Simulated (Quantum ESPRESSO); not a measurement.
# ZnSe (Stilleite): electronic free energy of the static lattice less the lowest against volume, fitted and tested on a withheld row

System: ZnSe (Stilleite), 1 Zn and 1 Se in the cell, space group F-43m. From the study “ZnSe (Stilleite): phonons under pressure, with a fit”.

Method: DFT LDA, scalar-relativistic, plane waves, PseudoDojo norm-conserving pseudopotentials (Quantum ESPRESSO 7.5). Settings shared by all rows: cutoff 95 Ry, 8×8×8 k-mesh, fixed occupations, SCF threshold 1.00e-12 Ry.

Each row is one run; the cell is scaled evenly and the fractional positions agree within 0.0002.

The table, with one value held back (times on 4 MPI ranks of Arm Neoverse V2, shared host):

```
volume (Å³/atom)  electronic free energy of the static lattice less the lowest (meV/atom)  time
          17.969                                                                    190.3  12 s
          18.466                                                                        ?  13 s
          19.039                                                                     84.6  13 s
          19.716                                                                     42.6  13 s
          20.533                                                                     12.3  12 s
          21.562                                                                      0.0  14 s
           22.96                                                                     18.4  15 s
```

Choose a law, fit it, and give the withheld electronic free energy of the static lattice less the lowest (volume = 18.466 Å³/atom).

**Law.** Energy against volume follows the Birch–Murnaghan form, which is a polynomial in the Eulerian strain: third order, a cubic in t = (V/19.716)^(−2/3) − 1. In symbols, E = c0 + c1 t + c2 t² + c3 t³, with electronic free energy of the static lattice less the lowest in meV/atom.

**Fit.** Least squares on 6 rows gives c0 = 42.571, c1 = 1476.95, c2 = 12964.2 and c3 = 2704.81.

```csv
volume (Å³/atom),t,computed,fit,computed − fit
17.969,0.063808,190.3,190.30,0.00
19.039,0.023567,84.6,84.61,-0.01
19.716,0,42.6,42.57,0.03
20.533,-0.026706,12.3,12.32,-0.02
21.562,-0.057923,0.0,-0.01,0.01
22.96,-0.096563,18.4,18.40,0.00
```

The slope vanishes at t = -0.05802, so the minimum lies at V = 19.716 × (1 + t)^(−3/2) = 21.57 Å³/atom. There B = V d²E/dV² = (4/9)(1 + t)² (d²E/dt²) / V = 73.2 GPa.

**Prediction.** At volume = 18.466 Å³/atom, t = 0.044634, so the law predicts 134.56 meV/atom. The computed value is 134.6 meV/atom, within one unit of its last digit of the prediction. The row lies between fitted rows, so this is an interpolation. The miss is of the size of the rounding of the printed values.

[Host names and launcher messages were left out of these logs when they were recorded.]

[Logs are printed without paths, hosts, clocks, repeated set-up lines and the standing remarks that a program may print on its own settings, such as how far it seeks lower states.]

[Hosts, paths, dates, database ids (printed as entryN), source tags and the programs' standing remarks are cut or masked in the printed files.]
